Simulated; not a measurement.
# The vacancy V_O in SrO (Fm-3m) at charge 0

One charge state (0) of a vacancy in SrO (Fm-3m), run in a cell of 54 host atoms with 1 O taken out.

Method: plane-wave PAW DFT, r2SCAN; relaxation and single points of a defect supercell.

### Step 1. The starting structure

The cell holds 53 atoms: 27 Sr and 26 O. Its edges and angles: a = 10.618 Å, b = 10.618 Å, c = 10.618 Å, α = 60.0°, β = 60.0°, γ = 60.0°. It derives from SrO (space group Fm-3m). Nearest the centre at fractional (0.667, 0.667, 0.333): Sr27 at 2.50 Å, Sr31 at 2.50 Å, Sr43 at 2.50 Å, Sr33 at 2.50 Å, Sr49 at 2.50 Å, Sr45 at 2.50 Å, O36 at 3.54 Å, O48 at 3.54 Å.

Structure file:

```xyz
53
Lattice="0.0000 7.5082 7.5082 7.5082 0.0000 7.5082 7.5082 7.5082 0.0000" Properties=species:S:1:pos:R:3 pbc="T T T"
Sr    2.5027    2.5027    2.5027
O     0.0000    0.0000    0.0000
Sr    5.0055    5.0055    2.5027
O     2.5027    2.5027    0.0000
Sr    7.5082    7.5082    2.5027
O     5.0055    5.0055    0.0000
Sr    5.0055    2.5027    5.0055
O     2.5027    0.0000    2.5027
Sr    7.5082    5.0055    5.0055
O     5.0055    2.5027    2.5027
Sr   10.0109    7.5082    5.0055
O     7.5082    5.0055    2.5027
Sr    7.5082    2.5027    7.5082
O     5.0055    0.0000    5.0055
Sr   10.0109    5.0055    7.5082
O     7.5082    2.5027    5.0055
Sr   12.5137    7.5082    7.5082
O    10.0109    5.0055    5.0055
Sr    2.5027    5.0055    5.0055
O     0.0000    2.5027    2.5027
Sr    5.0055    7.5082    5.0055
O     2.5027    5.0055    2.5027
Sr    7.5082   10.0109    5.0055
O     5.0055    7.5082    2.5027
Sr    5.0055    5.0055    7.5082
O     2.5027    2.5027    5.0055
Sr    7.5082    7.5082    7.5082
O     5.0055    5.0055    5.0055
Sr   10.0109   10.0109    7.5082
O     7.5082    7.5082    5.0055
Sr    7.5082    5.0055   10.0109
O     5.0055    2.5027    7.5082
Sr   10.0109    7.5082   10.0109
O     7.5082    5.0055    7.5082
Sr   12.5137   10.0109   10.0109
O    10.0109    7.5082    7.5082
Sr    2.5027    7.5082    7.5082
O     0.0000    5.0055    5.0055
Sr    5.0055   10.0109    7.5082
O     2.5027    7.5082    5.0055
Sr    7.5082   12.5137    7.5082
O     5.0055   10.0109    5.0055
Sr    5.0055    7.5082   10.0109
O     2.5027    5.0055    7.5082
Sr    7.5082   10.0109   10.0109
O     5.0055    7.5082    7.5082
Sr   10.0109   12.5137   10.0109
O     7.5082   10.0109    7.5082
Sr    7.5082    7.5082   12.5137
O     5.0055    5.0055   10.0109
Sr   10.0109   10.0109   12.5137
Sr   12.5137   12.5137   12.5137
O    10.0109   10.0109   10.0109
```

Screening for the image-charge correction: ε∞ = 3.86, ε0 = 21.43, computed on the host (DFPT, PBEsol, on the r2SCAN cell), and a cell off the functional's own equilibrium shifts the ionic part.

The relaxed host is scaled by −3.0 % along all axes; the dielectric constants are those of the unstrained host.

The cell's shortest repeat is 10.6 Å.

The total moment is held at 2 μB.

### Step 2. Geometry, r2SCAN

Random displacements of about 0.05 Å break the site symmetry at the start, so that the relaxation can reach a distorted minimum if there is one. Forces are taken at one point at (¼, ¼, ¼). The moment is locked at 2 μB to get this spin state; other moments, where tried, are runs of their own.

The input, q0_M2.relax/input.yaml:

```yaml
crystal:
  lattice:
    - [0.0, 2.5027319, 2.5027319]
    - [2.5027319, 0.0, 2.5027319]
    - [2.5027319, 2.5027319, 0.0]
  atoms:
    - { symbol: Sr, position: [0.5, 0.5, 0.5] }
    - { symbol: O, position: [0.0, 0.0, 0.0] }
  supercell: [3, 3, 3]
  defects: [{ vacancy: 51 }]
basis:
  ecutwfc: 500
  xc_grid: 2
hamiltonian:
  xc: r2scan
  pseudopotentials: { kind: paw, paw: { folder: soft_1 } }
kpoints:
  mp_grid: { grid: [1, 1, 1], shift: [0.25, 0.25, 0.25] }
magnetization:
  spin_polarized: true
  initial_magnetization: 2
  spin_locking: { lock_magnetization: hard }
scf:
  occupations: { method: fixed }
  max_iter: 60
output:
  forces: true
  charged_corrections: { epsilon: 3.86, static_epsilon: 21.43 }
relax:
  f_tol: 0.02
  max_steps: 80
  random_displacement: { amplitude: 0.05, seed: 1549 }
checkpoint:
  write: "../q0_M2.relax.run"
  compress: false
  write_wavefunctions: true
  write_every: 100000
```

Run with:

```console
$ dft run input.yaml --threads 4 --pin off --max-ram 15073MiB --backend cpu --events-out ev --progress --plain --runs-dir out
```

Numbers of over 12 decimals in the logs are rounded to 6 here.

The program printed:

```text
[... repeated set-up lines and file paths are left out, and long positions are rounded to six places ...]
Warning: This run holds its total moment fixed (magnetization.spin_locking.lock_magnetization: hard) and mixes its density by anderson or broyden (scf.mixing.algorithm, typed or taken by auto). [...]
Engine: dft, aarch64-unknown-linux-gnu
Pseudopotentials: kind: paw
Pseudopotential: Sr, paw, valence charge 10, recommended cutoff 500 eV (meta_gga), soft_1/Sr.paw
Pseudopotential: O, paw, valence charge 6, recommended cutoff 500 eV (meta_gga), soft_1/O.paw
Functional definition: r2SCAN
  parameter k0 = 0.174
  parameter k1 = 0.065
  parameter a1 = 4.9479
  exchange = r2scan_x(k0 = k0, k1 = k1, a1 = a1)
  correlation = r2scan_c
Crystal: 53 atoms, lattice volume = 846.519 Å³
Basis set: ecut = 500 eV, 21595 PW (Γ), exchange–correlation on 160×160×160 points (8 copies of the dense FFT grid, shifted against one another)
Bands: 267, of which v1, the nominal top of the filled ones, is band 213 counted from 1 (212 counted from 0)
Symmetry: 1 space group operations
k-points: 1
Non-local potential: Sr, projectors of the file, l = 0: 3, l = 1: 2, l = 2: 2
Non-local potential: O, projectors of the file, l = 0: 2, l = 1: 2, l = 2: 1
PAW form: soft (Blöchl's): semilocal exchange-correlation on the pseudo side does not see the compensation charge
PAW frozen core: Sr, regenerated for the run's functional (the file was generated under x = pbe(κ = 0.804, μ = 0.219515), c = pbe(β = 0.066725))
PAW frozen core: O, regenerated for the run's functional (the file was generated under x = pbe(κ = 0.804, μ = 0.219515), c = pbe(β = 0.066725))
PAW one-centre angular grid: Sr, 302 points (default); XC on 160 Gauss nodes
PAW one-centre angular grid: O, 302 points (default); XC on 160 Gauss nodes
Initial density: superposition of atomic densities (chi_scale 0.1, normalization cell, long waves kept (reshape's long-wave potential 0.32 eV rms))
Starting moments: Σ|m| = 2 μB on 53 of 53 sites
Initial wavefunctions: pseudopotential atomic-orbital guess
Functional: x = r2scan, c = r2scan; τ floored in thin density (d = 2e-4 eV/Å³)
SCF iter   1: F=—  HF=-110852.240187 eV  |F-HF|=—  |Δ(HF+E_count)|=         —  Δρ=3.71e-2 (↑3.71e-2 ↓3.64e-2)  dr2=3.89e1  dr2_τ=5.16e-1  dr2_m=7.90e-2  M=2.000 μB ∫|m|=2.022 μB  β_m=1.20  ethr=3.10e-3  ⟨swp⟩=13.0  Hψ=2658  notcnv=0  defer=102
preconditioner: auto → Resta (q_TF=auto, 2.433 Å⁻¹)  ε∞=3.3  [insulator: Δε(μ)=0.090 eV  Ē_g=16.329 eV  n_scr=180 (ndim 8)  ℏωp=24.6 eV  f_vac=0.000  ε∞_Penn≈3.3]
spin=Collinear: Resta preconditioning applied to the charge; magnetization (m = ρ↑ − ρ↓) channel mixes plain (no charge-response kernel on spin).
SCF iter   2: F=—  HF=-110851.640739 eV  |F-HF|=—  |Δ(HF+E_count)|=   5.99e-1  Δρ=1.62e-2 (↑1.62e-2 ↓1.61e-2)  dr2=9.05e0  dr2_τ=1.56e-1  dr2_m=6.99e-3  M=2.000 μB ∫|m|=2.133 μB  β_m=1.20  ethr=3.10e-3  ⟨swp⟩=5.0  Hψ=1354  notcnv=0  defer=102  κ⁻¹=1.0e0(r=1)
SCF iter   3: F=—  HF=-110852.214891 eV  |F-HF|=—  |Δ(HF+E_count)|=   5.74e-1  Δρ=1.04e-2 (↑1.04e-2 ↓1.03e-2)  dr2=4.18e0  dr2_τ=4.39e-2  dr2_m=1.31e-3  M=2.000 μB ∫|m|=2.071 μB  β_m=1.20  ethr=2.12e-3  ⟨swp⟩=5.0  Hψ=555  notcnv=0  defer=102  κ⁻¹=3.6e-2(r=2)
SCF iter   4: F=—  HF=-110853.489762 eV  |F-HF|=—  |Δ(HF+E_count)|=    1.27e0  Δρ=3.68e-3 (↑3.65e-3 ↓3.68e-3)  dr2=4.52e-1  dr2_τ=4.80e-3  dr2_m=2.46e-3  M=2.000 μB ∫|m|=2.161 μB  β_m=1.20  ethr=9.82e-4  ⟨swp⟩=6.5  Hψ=903  notcnv=0  defer=102  κ⁻¹=9.5e-3(r=3)
SCF iter   5: F=—  HF=-110853.578710 eV  |F-HF|=—  |Δ(HF+E_count)|=   8.89e-2  Δρ=2.02e-3 (↑1.96e-3 ↓2.02e-3)  dr2=1.08e-1  dr2_τ=1.57e-3  dr2_m=2.97e-4  M=2.000 μB ∫|m|=2.126 μB  β_m=1.20  ethr=1.06e-4  ⟨swp⟩=3.5  Hψ=732  notcnv=0  defer=105  κ⁻¹=1.2e-3(r=4)
SCF iter   6: F=—  HF=-110853.601768 eV  |F-HF|=—  |Δ(HF+E_count)|=   2.31e-2  Δρ=8.60e-4 (↑8.60e-4 ↓8.28e-4)  dr2=1.88e-2  dr2_τ=3.03e-4  dr2_m=3.24e-4  M=2.000 μB ∫|m|=2.085 μB  β_m=1.20  ethr=2.54e-5  ⟨swp⟩=5.5  Hψ=1160  notcnv=0  defer=104  κ⁻¹=3.8e-4(r=5)
SCF iter   7: F=—  HF=-110853.607915 eV  |F-HF|=—  |Δ(HF+E_count)|=   6.15e-3  Δρ=3.09e-4 (↑2.94e-4 ↓3.09e-4)  dr2=2.33e-3  dr2_τ=4.77e-5  dr2_m=1.19e-4  M=2.000 μB ∫|m|=2.092 μB  β_m=1.20  ethr=4.40e-6  ⟨swp⟩=4.5  Hψ=788  notcnv=0  defer=104  κ⁻¹=1.8e-4(r=6)
SCF iter   8: F=—  HF=-110853.611080 eV  |F-HF|=—  |Δ(HF+E_count)|=   3.16e-3  Δρ=2.14e-4 (↑2.14e-4 ↓1.94e-4)  dr2=1.85e-3  dr2_τ=1.88e-5  dr2_m=1.84e-5  M=2.000 μB ∫|m|=2.094 μB  β_m=1.20  ethr=5.47e-7  ⟨swp⟩=3.0  Hψ=933  notcnv=0  defer=104  κ⁻¹=1.4e-5(r=7)
SCF iter   9: F=—  HF=-110853.611144 eV  |F-HF|=—  |Δ(HF+E_count)|=   6.46e-5  Δρ=1.47e-4 (↑1.47e-4 ↓1.38e-4)  dr2=7.66e-4  dr2_τ=9.84e-6  dr2_m=6.13e-6  M=2.000 μB ∫|m|=2.090 μB  β_m=1.20  ethr=4.34e-7  ⟨swp⟩=3.5  Hψ=764  notcnv=0  defer=104  κ⁻¹=7.1e-6(r=8)
SCF iter  10: F=—  HF=-110853.611317 eV  |F-HF|=—  |Δ(HF+E_count)|=   1.73e-4  Δρ=5.77e-5 (↑5.77e-5 ↓4.91e-5)  dr2=1.09e-4  dr2_τ=1.61e-6  dr2_m=4.83e-6  M=2.000 μB ∫|m|=2.091 μB  β_m=1.20  ethr=1.80e-7  ⟨swp⟩=4.0  Hψ=877  notcnv=0  defer=104  κ⁻¹=7.2e-6(r=8)
SCF iter  11: F=—  HF=-110853.611344 eV  |F-HF|=—  |Δ(HF+E_count)|=   2.72e-5  Δρ=4.14e-5 (↑4.14e-5 ↓3.20e-5)  dr2=5.78e-5  dr2_τ=6.24e-7  dr2_m=1.45e-6  M=2.000 μB ∫|m|=2.092 μB  β_m=1.20  ethr=2.55e-8  ⟨swp⟩=3.0  Hψ=761  notcnv=0  defer=104  κ⁻¹=2.9e-6(r=8)
SCF iter  12: F=—  HF=-110853.611351 eV  |F-HF|=—  |Δ(HF+E_count)|=   6.37e-6  Δρ=2.11e-5 (↑2.11e-5 ↓2.00e-5)  dr2=9.75e-6  dr2_τ=1.93e-7  dr2_m=1.18e-7  M=2.000 μB ∫|m|=2.091 μB  β_m=1.20  ethr=2.35e-9  ⟨swp⟩=4.0  Hψ=2074  notcnv=0  κ⁻¹=8.0e-6(r=8)
SCF iter  13: F=-110853.611354 eV  HF=-110853.611354 eV  |F-HF|=4.35e-9  |Δ(HF+E_count)|=   3.58e-6  Δρ=8.86e-6 (↑8.86e-6 ↓8.78e-6)  dr2=2.17e-6  dr2_τ=3.52e-8  dr2_m=2.39e-8  M=2.000 μB ∫|m|=2.091 μB  ethr=2.29e-9  ⟨swp⟩=5.5  Hψ=1534  notcnv=0
SCF 1 converged in 13 iterations: F = -110853.611354 eV  dr2 = 2.17e-6
  greatest PAW one-centre occupation: 0.989 electrons in one spin orbital (limit 2), on the Sr atom at site 26 (counted from 0), in its partial waves of l = 0
relax step   1: F+E_penalty+E_count = -110853.61135434 eV  Δ(F+E_penalty+E_count) = +0.000e0 eV  max|allowed force component| = 1.305e0 eV/Å  Δτ_max = 0.0000 Å  (13 SCF iters, dr2 threshold 1.00e-5 eV, accepted)
[... the SCF cycles and remarks between the steps are left out from here to the last step ...]
relax step   2: F+E_penalty+E_count = -110854.14804216 eV  Δ(F+E_penalty+E_count) = -5.367e-1 eV  max|allowed force component| = 1.282e0 eV/Å  Δτ_max = 0.1948 Å  (21 SCF iters, dr2 threshold 1.00e-4 eV, accepted)
[...]
SCF iter   3: F=—  HF=-110854.497031 eV  |F-HF|=—  |Δ(HF+E_count)|=   6.06e-4  Δρ=2.15e-4 (↑2.15e-4 ↓2.10e-4)  dr2=1.40e-3  dr2_τ=1.35e-5  dr2_m=7.82e-7  M=2.000 μB ∫|m|=2.095 μB  β_m=1.20  ethr=9.00e-7  ⟨swp⟩=3.0  Hψ=759  notcnv=0  defer=102  κ⁻¹=3.1e-2(r=2)
SCF iter   4: F=—  HF=-110854.496893 eV  |F-HF|=—  |Δ(HF+E_count)|=   1.37e-4  Δρ=9.32e-5 (↑8.49e-5 ↓9.32e-5)  dr2=2.62e-4  dr2_τ=3.09e-6  dr2_m=9.03e-7  M=2.000 μB ∫|m|=2.095 μB  β_m=1.20  ethr=3.28e-7  ⟨swp⟩=2.0  Hψ=759  notcnv=0  defer=102  κ⁻¹=3.8e-3(r=3)
SCF iter   5: F=—  HF=-110854.496936 eV  |F-HF|=—  |Δ(HF+E_count)|=   4.26e-5  Δρ=3.85e-5 (↑3.44e-5 ↓3.85e-5)  dr2=4.80e-5  dr2_τ=4.63e-7  dr2_m=2.22e-7  M=2.000 μB ∫|m|=2.095 μB  β_m=1.20  ethr=6.14e-8  ⟨swp⟩=2.5  Hψ=731  notcnv=0  defer=102  κ⁻¹=4.3e-4(r=4)
SCF iter   6: F=—  HF=-110854.498983 eV  |F-HF|=—  |Δ(HF+E_count)|=   2.05e-3  Δρ=1.52e-5 (↑1.52e-5 ↓1.48e-5)  dr2=8.65e-6  dr2_τ=9.30e-8  dr2_m=9.88e-8  M=2.000 μB ∫|m|=2.095 μB  β_m=1.20  ethr=1.13e-8  ⟨swp⟩=2.0  Hψ=755  notcnv=0  defer=99  κ⁻¹=8.1e-5(r=5)
SCF iter   7: F=—  HF=-110854.498984 eV  |F-HF|=—  |Δ(HF+E_count)|=   1.69e-6  Δρ=6.83e-6 (↑6.29e-6 ↓6.83e-6)  dr2=1.15e-6  dr2_τ=1.85e-8  dr2_m=7.20e-8  M=2.000 μB ∫|m|=2.095 μB  β_m=1.20  ethr=2.03e-9  ⟨swp⟩=3.0  Hψ=802  notcnv=0  defer=99  κ⁻¹=4.3e-5(r=6)
SCF iter   8: F=—  HF=-110854.498985 eV  |F-HF|=—  |Δ(HF+E_count)|=   4.19e-7  Δρ=4.36e-6 (↑4.36e-6 ↓4.25e-6)  dr2=4.01e-7  dr2_τ=6.67e-9  dr2_m=8.99e-9  M=2.000 μB ∫|m|=2.095 μB  β_m=1.20  ethr=2.70e-10  ⟨swp⟩=2.0  Hψ=861  notcnv=0  defer=99  κ⁻¹=5.4e-6(r=7)
SCF iter   9: F=—  HF=-110854.498985 eV  |F-HF|=—  |Δ(HF+E_count)|=   1.27e-7  Δρ=3.00e-6 (↑3.00e-6 ↓2.83e-6)  dr2=1.48e-7  dr2_τ=2.90e-9  dr2_m=4.01e-9  M=2.000 μB ∫|m|=2.095 μB  β_m=1.20  ethr=9.42e-11  ⟨swp⟩=2.0  Hψ=750  notcnv=0  defer=99  κ⁻¹=2.2e-6(r=8)
SCF iter  10: F=—  HF=-110854.498985 eV  |F-HF|=—  |Δ(HF+E_count)|=   4.95e-8  Δρ=1.38e-6 (↑1.38e-6 ↓1.34e-6)  dr2=3.63e-8  dr2_τ=7.37e-10  dr2_m=6.77e-10  M=2.000 μB ∫|m|=2.095 μB  β_m=1.20  ethr=2.35e-11  ⟨swp⟩=4.5  Hψ=1635  notcnv=0  κ⁻¹=8.0e-6(r=8)
SCF iter  11: F=-110854.498985 eV  HF=-110854.498985 eV  |F-HF|=6.11e-10  |Δ(HF+E_count)|=   3.89e-9  Δρ=8.29e-7 (↑8.29e-7 ↓7.38e-7)  dr2=1.47e-8  dr2_τ=2.46e-10  dr2_m=1.61e-10  M=2.000 μB ∫|m|=2.095 μB  ethr=8.51e-12  ⟨swp⟩=3.0  Hψ=1270  notcnv=0
SCF 4 converged in 11 iterations: F = -110854.498985 eV  dr2 = 1.47e-8
relax step   4: F+E_penalty+E_count = -110854.49898479 eV  Δ(F+E_penalty+E_count) = -8.747e-3 eV  max|allowed force component| = 1.975e-2 eV/Å  Δτ_max = 0.0146 Å  (11 SCF iters, accepted)
NSCF: frozen V_eff on 1 k-points
the band table was solved once a step of the walk had ended and its energy, with any forces and stress, was formed, with the checks that follow a solve (2788 applications of the Hamiltonian). They found nothing against the state; [...]
iter 1 solved again at ethr=3.46e-12 eV; its pass at ethr=3.10e-3 eV (dr2=1.48e-8 eV) is discarded
SCF iter   1: F=—  HF=-110854.498985 eV  |F-HF|=—  |Δ(HF+E_count)|=         —  Δρ=8.28e-7 (↑8.28e-7 ↓7.36e-7)  dr2=1.46e-8  dr2_τ=2.45e-10  dr2_m=1.62e-10  M=2.000 μB ∫|m|=2.095 μB  β_m=1.20  ethr=3.46e-12  ⟨swp⟩=2.0  Hψ=1694  notcnv=0
SCF iter   2: F=-110854.498985 eV  HF=-110854.498985 eV  |F-HF|=1.24e-9  |Δ(HF+E_count)|=  9.17e-10  Δρ=6.01e-7 (↑6.01e-7 ↓5.72e-7)  dr2=9.31e-9  dr2_τ=1.25e-10  dr2_m=1.66e-11  M=2.000 μB ∫|m|=2.095 μB  ethr=3.44e-12  ⟨swp⟩=2.5  Hψ=969  notcnv=0
SCF 5 converged in 2 iterations: F = -110854.498985 eV  dr2 = 9.31e-9
NSCF: frozen V_eff on 1 k-points
the band table was solved once a step of the walk had ended and its energy, with any forces and stress, was formed, with the checks that follow a solve (1897 applications of the Hamiltonian). They found nothing against the state; [...]
SCF converged after 2 iterations
Stability not checked: this state was not tested for a lower state beside it, because the mixer in use, unlike msr1, does not test its closes by its own steps (another_mixer; see scf.mixing.algorithm and scf.lower_state_search)
Magnetization: 2.0000 μB (214.0000 up, 212.0000 down)
Absolute magnetization: 2.0911 μB (∫|ρ↑−ρ↓|, with the PAW one-centre terms)
Spin contamination: 0.0015 ħ² per cell (⟨S²⟩ above its minimum at these occupations)
Per-site moments (μB) at R_I (Å): [(0.00967222, 1.028417), (0.0041259, 0.998644), (0.00947538, 1.029252), [... 50 left out ...]
Free energy (F): -110854.498985 eV
Harris-Foulkes:  -110854.498985 eV  (|F-HF|=1.24e-9)
Internal energy: -110854.498985 eV  (E = F + TS)
E sigma→0 (E₀):  -110854.498985 eV
Fermi energy:    12.406174 (↑ 12.658045, ↓ 8.410906) eV
--- Per-component energies (eV) ---
  E_band       = -1451.369441
  E_kinetic    = 10884.025981
  E_local      = -22976.953302  (includes V_loc(G=0)·N_el)
  E_nonlocal   = 7634.634603
  E_hartree    = 6157.029097
  E_xc         = -6385.991159
  E_vxc        = -7381.911568  (∫ρ·V_xc dr)
  E_paw        = -77504.314616  (= ΣΔE_a)
  E_vpaw       = -2343.371869  (= ΣTr[D̂ρ^β])
  E_aug_tail   = 0.006687  (compensation charges beyond the density's cutoff)
  E_vtau       = 418.141766  (kinetic-family band-sum trace: ∫τ·v_τ [+ j·A + Jᵃ·Aᵃ] dr)
  E_ewald      = -28658.162830
  E_core_change = -4.773447  (= ΣΔE_core)
  E_smearing   = -0.000000  (= −TS)
  E_closure    = -0.000000  (closes the sum)
  Σ components = -110854.498985   (vs F -110854.498985, Δ=0.00e0)
--- Forces (eV/Å), atoms counted from 1 ---
  atom   1  Sr    -0.00301343    -0.00339040     0.00311564
  atom   2  O      0.00203188     0.00523171    -0.00287372
  [... 24 atoms left out ...]
  atom  27  Sr     0.01064394     0.01239142     0.00516578
  [... 3 atoms left out ...]
  atom  31  Sr     0.01266227     0.00453859     0.00492849
  [... 1 atom left out ...]
  atom  33  Sr    -0.00665315    -0.00254334    -0.00823021
  [... 2 atoms left out ...]
  atom  36  O      0.00888143    -0.00305915    -0.01298124
  [... 3 atoms left out ...]
  atom  40  O      0.00076474    -0.00197828     0.01281878
  [... 2 atoms left out ...]
  atom  43  Sr     0.01035433     0.01080443     0.00017694
  [... 1 atom left out ...]
  atom  45  Sr    -0.00299278    -0.01114407    -0.00948126
  [... 2 atoms left out ...]
  atom  48  O     -0.00678142     0.00879582    -0.00638748
  atom  49  Sr    -0.01173017    -0.01802909     0.01061767
  [... 3 atoms left out ...]
  atom  53  O      0.00588503     0.00851058     0.00040542
  max |Σ_I F_I| component: 6.51e-3 eV/Å
--- Band table (eV) ---
  k-point 0 ↑: bands = ["-24.6775", "-24.6222", "-24.6140", "-24.6106", [... 259 left out ...] "17.0887", "17.1901", "17.2374", "17.2381"]
  k-point 0 ↓: bands = ["-24.6349", "-24.5794", "-24.5700", "-24.5670", [... 259 left out ...] "17.1879", "17.2334", "17.2693", "17.2706"]
--- Relaxed structure (4 steps of the walk, 4 accepted, 0 SCFs on fresh bases) ---
  F+E_penalty+E_count = -110854.49898479 eV   max|allowed force component| = 1.975e-2 eV/Å
  atoms:
    - { symbol: Sr, position: [0.167521, 0.167375, 0.166034] }
    - { symbol: O, position: [-0.000381, -0.000434, 0.000248] }
    [... 24 atoms left out ...]
    - { symbol: Sr, position: [0.495588, 0.495506, 0.503669] }
    [... 3 atoms left out ...]
    - { symbol: Sr, position: [0.495590, 0.837866, 0.161302] }
    [... 1 atom left out ...]
    - { symbol: Sr, position: [0.496147, 0.838622, 0.504415] }
    [... 2 atoms left out ...]
    - { symbol: O, position: [0.336856, 0.667068, 0.663165] }
    [... 3 atoms left out ...]
    - { symbol: O, position: [0.666746, -0.001222, 0.332971] }
    [... 2 atoms left out ...]
    - { symbol: Sr, position: [0.838053, 0.495449, 0.161287] }
    [... 1 atom left out ...]
    - { symbol: Sr, position: [0.838732, 0.495915, 0.504567] }
    [... 2 atoms left out ...]
    - { symbol: O, position: [0.667003, 0.336679, 0.663353] }
    - { symbol: Sr, position: [0.838455, 0.838291, 0.162453] }
    [... 3 atoms left out ...]
    - { symbol: O, position: [0.666846, 0.666753, 0.664670] }
```

Run time: 3.5 min. Hardware: 4 threads of Arm Neoverse V2, shared host; peak memory 3.5 GiB.

The steps of the relaxation:

| step | energy less that of the first step (eV) | largest force component (eV/Å) |
| --- | --- | --- |
| 1 | 0.0000 | 1.3053 |
| 2 | -0.5367 | 1.2820 |
| 3 | -0.8789 | 0.0795 |
| 4 | -0.8876 | 0.0198 |

The atoms that moved most (Å, from the sites as typed, ahead of the random displacement, the mean shift of all atoms taken out):

| atom | dx | dy | dz | length |
| --- | --- | --- | --- | --- |
| Sr45 | 0.004 | 0.075 | 0.004 | 0.075 |
| Sr43 | -0.074 | -0.005 | -0.004 | 0.074 |
| Sr31 | -0.006 | -0.074 | -0.005 | 0.074 |
| Sr33 | 0.073 | 0.004 | 0.005 | 0.074 |
| Sr27 | -0.006 | -0.006 | -0.072 | 0.073 |
| Sr49 | 0.006 | 0.007 | 0.070 | 0.071 |
| O36 | -0.023 | 0.000 | 0.024 | 0.033 |
| O48 | 0.001 | -0.023 | 0.022 | 0.032 |

The largest force component ends at 0.0198 eV/Å, within the tolerance of 0.02 eV/Å. The energy fell by 0.89 eV, counted from the randomly displaced start.

Neighbours of the ideal centre at the end:

| atom | distance (Å) |
| --- | --- |
| Sr27 | 2.570 |
| Sr33 | 2.576 |
| Sr31 | 2.576 |
| Sr43 | 2.577 |
| Sr45 | 2.578 |
| Sr49 | 2.578 |
| O36 | 3.502 |
| O48 | 3.504 |
| O22 | 3.512 |
| O10 | 3.513 |
| O46 | 3.516 |
| O34 | 3.516 |
| O38 | 3.517 |
| O14 | 3.518 |
| O53 | 3.520 |
| O40 | 3.525 |

(Part 1 of 2 ends here.)

[Logs are printed without paths, hosts, clocks, repeated set-up lines and the standing remarks that a program may print on its own settings, such as how far it seeks lower states.]

[Hosts, paths, dates, database ids (printed as entryN), source tags and the programs' standing remarks are cut or masked in the printed files.]

[A defect's name tells the site on which it was built; relaxed atoms can leave that site.]

[For some hosts the program warned that the k-mesh of the response run may be too coarse for force constants and the static dielectric constant; such warnings are not shown here.]
